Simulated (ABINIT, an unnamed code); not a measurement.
# Quasiparticle gap of GeAs (P-1) in ABINIT, part 2 of 2

How does a plane-wave GW calculation on GeAs (P-1) run from the first input to the gap?

ABINIT 10.8.3; LDA and many-body steps on it, plane waves. Known limits of the many-body steps: not at the basis limit; no spin-orbit coupling; coarse k mesh.

So far. Step 2 (Ground state): The gap is direct, at (0.000, 0.500, 0.500). Step 3 (Empty states on the mesh, 4×1×1 mesh, 327 bands): On this mesh the gap is 1.795 eV. The earlier step found 0.454 eV, so this mesh misses an edge.

### 4. Screening, 4×1×1 mesh, 299 bands, screening to 149.7 eV

The RPA dielectric matrix is built and inverted for each q.

This step: RPA screening on LDA, plane waves, norm-conserving pseudopotentials.

The input, run.abi:

```
acell 3*1.0 Angstrom
rprim 
  3.787645495100 0.000000000000 -0.000000000000
  1.887995809900 8.255330225300 -0.000000000000
  0.004395107100 2.585359064700 9.476720367000
ntypat 2
znucl 32 33
natom 12
typat 1 1 1 1 1 1 2 2 2 2 2 2
xred 
  0.260120580000 0.479682530000 0.209101050000
  0.739879420000 0.520317470000 0.790898950000
  0.368224670000 0.261565110000 0.080830180000
  0.631775330000 0.738434890000 0.919169820000
  0.931813580000 0.135015620000 0.409409910000
  0.068186420000 0.864984380000 0.590590090000
  0.662321930000 0.675741020000 0.177518430000
  0.337678070000 0.324258980000 0.822481570000
  0.960767890000 0.074929880000 0.174375210000
  0.039232110000 0.925070120000 0.825624790000
  0.346341840000 0.306570800000 0.453004340000
  0.653658160000 0.693429200000 0.546995660000
pp_dirpath "pseudos"
pseudos "Ge.upf, As.upf"
ecut 56
ngkpt 4 1 1
nshiftk 1
shiftk 0 0 0
kptopt 1
chksymbreak 0
istwfk *1
occopt 1
irdwfk 1
optdriver 3
nband 299
ecuteps 5.5
inclvkb 2
awtr 1
symchi 1
indata_prefix "in"
outdata_prefix "out"
tmpdata_prefix "tmp"
```

On the command line:

```console
OMP_NUM_THREADS=1 mpirun -n 4 abinit run.abi > log
```

Numbers of over 12 decimals in the logs are rounded to 6 here.

The log of the run:

```text
.Version 10.8.3 of ABINIT. v10.8.2 released Aug 2026.

 Symmetries : space group P-1 (#  2); Bravais aP (primitive triclinic)
[... echo of the input left out ...]
== DATASET  1 ==================================================================
-   mpi_nproc: 4, omp_nthreads: 1 (-1 if OMP is not activated)

--- !DatasetInfo
iteration_state: {dtset: 1, }
dimensions: {natom: 12, nkpt: 3, mband: 299, nsppol: 1, nspinor: 1, nspden: 1, mpw: 40054, }
cutoff_energies: {ecut:  56.0, pawecutdg:  -1.0, }
electrons: {nelect:   2.70000000E+02, charge:   0.00000000E+00, occopt:   1.00000000E+00, tsmear:   1.00000000E-02, }

 SCREENING: Calculation of the susceptibility and dielectric matrices

 Based on a program developped by R.W. Godby, V. Olevano, G. Onida, and L. Reining.
 Incorporated in ABINIT by V. Olevano, G.-M. Rignanese, and M. Torrent.
.Using double precision arithmetic ; gwpc =  8

[... cell and pseudopotentials left out ...]
--------------------------------------------------------------------------------

 ==== K-mesh for the wavefunctions ====
 Number of points in the irreducible wedge :     3
[... list of points left out ...]
 Together with  2 symmetry operations and time-reversal symmetry
 yields     4 points in the full Brillouin Zone.

 ==== Q-mesh for the screening function ====
 Number of points in the irreducible wedge :     3
[... list of points left out ...]
 Together with  2 symmetry operations and time-reversal symmetry
 yields     4 points in the full Brillouin Zone.

 setmesh: FFT mesh size selected  =    32x   72x   90
          total number of points  =       207360

 vcoul_init : cutoff-mode = AUXILIARY_FUNCTION
 q-points for optical limit:   1
     1)      0.000010    0.000020    0.000030

- screening: taking advantage of time-reversal symmetry
- Maximum band index for partially occupied states nbvw = 135
- Remaining bands to be divided among processors   nbcw = 164
- Number of bands treated by each node ~41

 Number of electrons calculated from density =  270.0000; Expected =  270.0000
 average of density, n =  0.135022
 r_s =    1.2092
 omega_plasma =   35.4453 [eV]

 calculating chi0 at frequencies [eV] :
  1    0.000000E+00    0.000000E+00
  2    0.000000E+00    3.544527E+01

--------------------------------------------------------------------------------
  q-point number  1        q = ( 0.000000, 0.000000, 0.000000) [r.l.u.]
--------------------------------------------------------------------------------
[... chi0 elements left out ...]
 For q-point:  0.000010 0.000020 0.000030
  dielectric constant =  10.4709
  dielectric constant without local fields =  12.9477

  Average fulfillment of the sum rule on Im[epsilon] for q-point    1 :     21.49  [%]
[... wings left out ...]
  q-point number  2        q = ( 0.250000, 0.000000, 0.000000) [r.l.u.]
--------------------------------------------------------------------------------
[... chi0 elements left out ...]
  Average fulfillment of the sum rule on Im[epsilon] for q-point    2 :     22.09  [%]

 [... 1 further q-points ...]
```

Numbers from this step:

| Quantity | Value |
| --- | --- |
| ε∞ with local fields, on this mesh, along the program's q direction | 10.47 |
| the same without local fields | 12.95 |
| plasma frequency | 35.45 eV |
| plane waves in the screening matrix | 1243 |

Local fields lower ε∞ by 19 %. On a Γ-centred mesh this coarse the value itself is usually too large, while a short band sum pulls it down.

### 5. Self-energy, 4×1×1 mesh, 299 bands, screening to 149.7 eV

The self-energy is evaluated for the states that the input lists, and the levels follow from it, in one-shot runs by the linearised quasiparticle equation.

This step: G0W0 on LDA, plane waves, norm-conserving pseudopotentials.

Edit run.abi of step 4 so:

```diff
@@ -33,8 +33,17 @@
 irdwfk 1
-optdriver 3
+optdriver 4
 nband 299
+gwcalctyp 0
+ecutsigx 56
+symsigma 1
+nkptgw 2
+kptgw 
+  0.2500000000 0.0000000000 0.0000000000
+  0.0000000000 0.0000000000 0.0000000000
+bdgw 
+  134 137
+  134 137
 ecuteps 5.5
-inclvkb 2
-awtr 1
-symchi 1
+irdscr 1
+ppmodel 1
 indata_prefix "in"
```

The log of the run:

```text
.Version 10.8.3 of ABINIT. v10.8.2 released Aug 2026.

 Symmetries : space group P-1 (#  2); Bravais aP (primitive triclinic)
[... echo of the input left out ...]
== DATASET  1 ==================================================================
-   mpi_nproc: 4, omp_nthreads: 1 (-1 if OMP is not activated)

--- !DatasetInfo
iteration_state: {dtset: 1, }
dimensions: {natom: 12, nkpt: 3, mband: 299, nsppol: 1, nspinor: 1, nspden: 1, mpw: 40054, }
cutoff_energies: {ecut:  56.0, pawecutdg:  -1.0, }
electrons: {nelect:   2.70000000E+02, charge:   0.00000000E+00, occopt:   1.00000000E+00, tsmear:   1.00000000E-02, }

 SIGMA: Calculation of the GW corrections

 Based on a program developped by R.W. Godby, V. Olevano, G. Onida, and L. Reining.
 Incorporated in ABINIT by V. Olevano, G.-M. Rignanese, and M. Torrent.
.Using double precision arithmetic ; gwpc =  8

[... cell and pseudopotentials left out ...]
--------------------------------------------------------------------------------

 ==== K-mesh for the wavefunctions ====
 Number of points in the irreducible wedge :     3
[... list of points left out ...]
 Together with  2 symmetry operations and time-reversal symmetry
 yields     4 points in the full Brillouin Zone.

 ==== Q-mesh for screening function ====
 Number of points in the irreducible wedge :     3
[... list of points left out ...]
 Together with  2 symmetry operations and time-reversal symmetry
 yields     4 points in the full Brillouin Zone.

 vcoul_init : cutoff-mode = AUXILIARY_FUNCTION
 q-points for optical limit:   1
     1)      0.000010    0.000020    0.000030
 setmesh: FFT mesh size selected  =    50x  108x  125
          total number of points  =       675000

 Number of electrons calculated from density =  270.0000; Expected =  270.0000
 average of density, n =  0.135022
 r_s =    1.2092
 omega_plasma =   35.4453 [eV]

 === KS Band Gaps ===
  >>>> For spin  1
   Minimum direct gap =   1.8136 [eV], located at k-point      :   0.0000  0.0000  0.0000
   Fundamental gap    =   1.7954 [eV], Top of valence bands at :   0.2500  0.0000  0.0000
                                       Bottom of conduction at :   0.0000  0.0000  0.0000
 SIGMA fundamental parameters:
 PLASMON POLE MODEL  1
 number of plane-waves for SigmaX                39945
 number of plane-waves for SigmaC and W           1243
 number of plane-waves for wavefunctions         39945
 number of bands                                   299
 number of independent spin polarizations            1
 number of spinorial components                      1
 number of k-points in IBZ                           3
 number of q-points in IBZ                           3
 number of symmetry operations                       2
 number of k-points in BZ                            4
 number of q-points in BZ                            4
 number of frequencies for dSigma/dE                 9
 frequency step for dSigma/dE [eV]                0.25
 number of omega for Sigma on real axis              0
 max omega for Sigma on real axis  [eV]           0.00
 zcut for avoiding poles [eV]                     0.10

 EPSILON^-1 parameters (SCR file):
 dimension of the eps^-1 matrix on file           1243
 dimension of the eps^-1 matrix used              1243
 number of plane-waves for wavefunctions         39945
 number of bands                                   299
 number of q-points in IBZ                           3
 number of frequencies                               2
 number of real frequencies                          1
 number of imag frequencies                          1

 matrix elements of self-energy operator (all in [eV])

 Perturbative Calculation

--- !SelfEnergy_ee
iteration_state: {dtset: 1, }
kpoint     : [   0.250,    0.000,    0.000, ]
spin       : 1
KS_gap     :    2.409
QP_gap     :    3.104
Delta_QP_KS:    0.695
data: !SigmaeeData |
     Band     E0 <VxcDFT>   SigX SigC(E0)      Z dSigC/dE  Sig(E)    E-E0       E
      134   3.596 -13.207 -14.821   1.895   0.780  -0.282 -12.988   0.219   3.814
      135   4.057 -13.389 -14.746   1.692   0.784  -0.276 -13.126   0.263   4.320
      136   6.466 -12.776  -8.343  -3.224   0.792  -0.263 -11.818   0.958   7.424
      137   6.690 -12.425  -8.109  -3.181   0.792  -0.262 -11.526   0.900   7.589

--- !SelfEnergy_ee
iteration_state: {dtset: 1, }
kpoint     : [   0.000,    0.000,    0.000, ]
spin       : 1
KS_gap     :    1.814
QP_gap     :    2.334
Delta_QP_KS:    0.521
data: !SigmaeeData |
     Band     E0 <VxcDFT>   SigX SigC(E0)      Z dSigC/dE  Sig(E)    E-E0       E
      134   3.892 -13.971 -15.315   1.744   0.785  -0.274 -13.657   0.314   4.206
      135   4.039 -13.995 -15.312   1.726   0.786  -0.272 -13.673   0.322   4.360
      136   5.852 -12.120  -7.993  -3.069   0.796  -0.256 -11.278   0.842   6.695
      137   6.260 -12.373  -8.008  -3.258   0.796  -0.257 -11.492   0.881   7.141

== END DATASET(S) ==============================================================
================================================================================

 -outvars: echo values of variables after computation  --------
           etotal      0.0000000000E+00
            nband         299
             nkpt           3
          spgroup           2
 [... the other variables as echoed above ...]

 Calculation completed.
```

Numbers from this step:

* G0W0 gap on the points computed: 2.335 eV
* starting gap on the mesh: 1.795 eV
* k of the valence top: 0, 0, 0
* k of the conduction bottom: 0, 0, 0
* Z at the valence top: 0.786
* Z at the conduction bottom: 0.796
* least direct G0W0 gap on the computed points: 2.335 eV

The gap on the mesh goes from 1.80 eV to 2.33 eV, a correction of +0.54 eV. The start differs from the 0.45 eV found before because the two sample other k points.

Limits: finite bands, cutoff and mesh; no spin-orbit coupling; coarse k mesh. v1 is the top filled band, c1 the lowest empty one. Levels before and after the correction, in eV, zero at the valence-band top of each column:

```tsv
	conduction bottom	valence top
Kohn-Sham	1.80	0.00
G0W0	2.33	0.00
```

```tsv
	level	energy (eV)
Kohn-Sham	Γ v2	-0.165
Kohn-Sham	Γ v1	-0.018
Kohn-Sham	Γ c1	1.795
Kohn-Sham	Γ c2	2.203
G0W0	Γ v2	-0.154
G0W0	Γ v1	0.000
G0W0	Γ c1	2.335
G0W0	Γ c2	2.781
```

### 7. What came out

| Quantity | Value |
| --- | --- |
| LDA gap | 0.45 eV, direct |
| G0W0 gap on the mesh | 2.33 eV |
| G0W0 gap over the zone (rigid shift) | 0.99 eV |
| GW settings | 4×1×1 mesh, 299 bands, screening to 149.7 eV, Godby-Needs plasmon pole |
| known limits | not at the basis limit; no spin-orbit coupling; coarse k mesh |

G0W0 moves the gap on the mesh from 1.80 eV to 2.33 eV (+0.54 eV), with Z of 0.79 and 0.80 at the edges. The mesh misses the band edges by 1.34 eV in all; a rigid shift gives 0.99 eV for the zone. Local fields lower the RPA ε∞ on this mesh from 12.95 to 10.47; a Γ-centred mesh this coarse tends to raise both, most where the direct gap is narrow, while a short band sum lowers them. Only 2 of the mesh's irreducible points were corrected, so a valley elsewhere could overtake. Bands and cutoff are finite, so the gap is not at the basis limit. The miss can reach some tenths of an eV and take either sign; the mesh is an error of its own. In the G0W0 run levels were corrected at 2 k points alone, so a gap called «on the mesh» is the least over those, and an edge elsewhere would be missed. A denser mesh or path gives a starting gap of 0.45 eV: the GW mesh misses a band edge, so its gaps are not the fundamental one. The 4×1×1 mesh is coarse for this cell, which bears on the long-range parts of exchange and screening. The many-body steps are scalar-relativistic: spin-orbit coupling is not in them.

[Paths, hosts, dates, memory and timing lines, banners, echoed tables and standing remarks are left out of the program output.]

[Logs are printed without paths, hosts, clocks, repeated set-up lines and the standing remarks that a program may print on its own settings, such as how far it seeks lower states.]

[Runs of the session that timed out or met a known fault of the program may be left out.]

[Hosts, paths, dates, database ids (printed as entryN), source tags and the programs' standing remarks are cut or masked in the printed files.]

[G0W0 gaps are taken among the corrected bands and points alone; a level outside them can change the order at an edge.]

[Where the unnamed code stands beside ABINIT at settings called matched, ABINIT's density can come from a denser mesh and the files from another edition; pairs whose starting gaps differed by over 0.03 eV were left out, so agreement reads better than it is.]
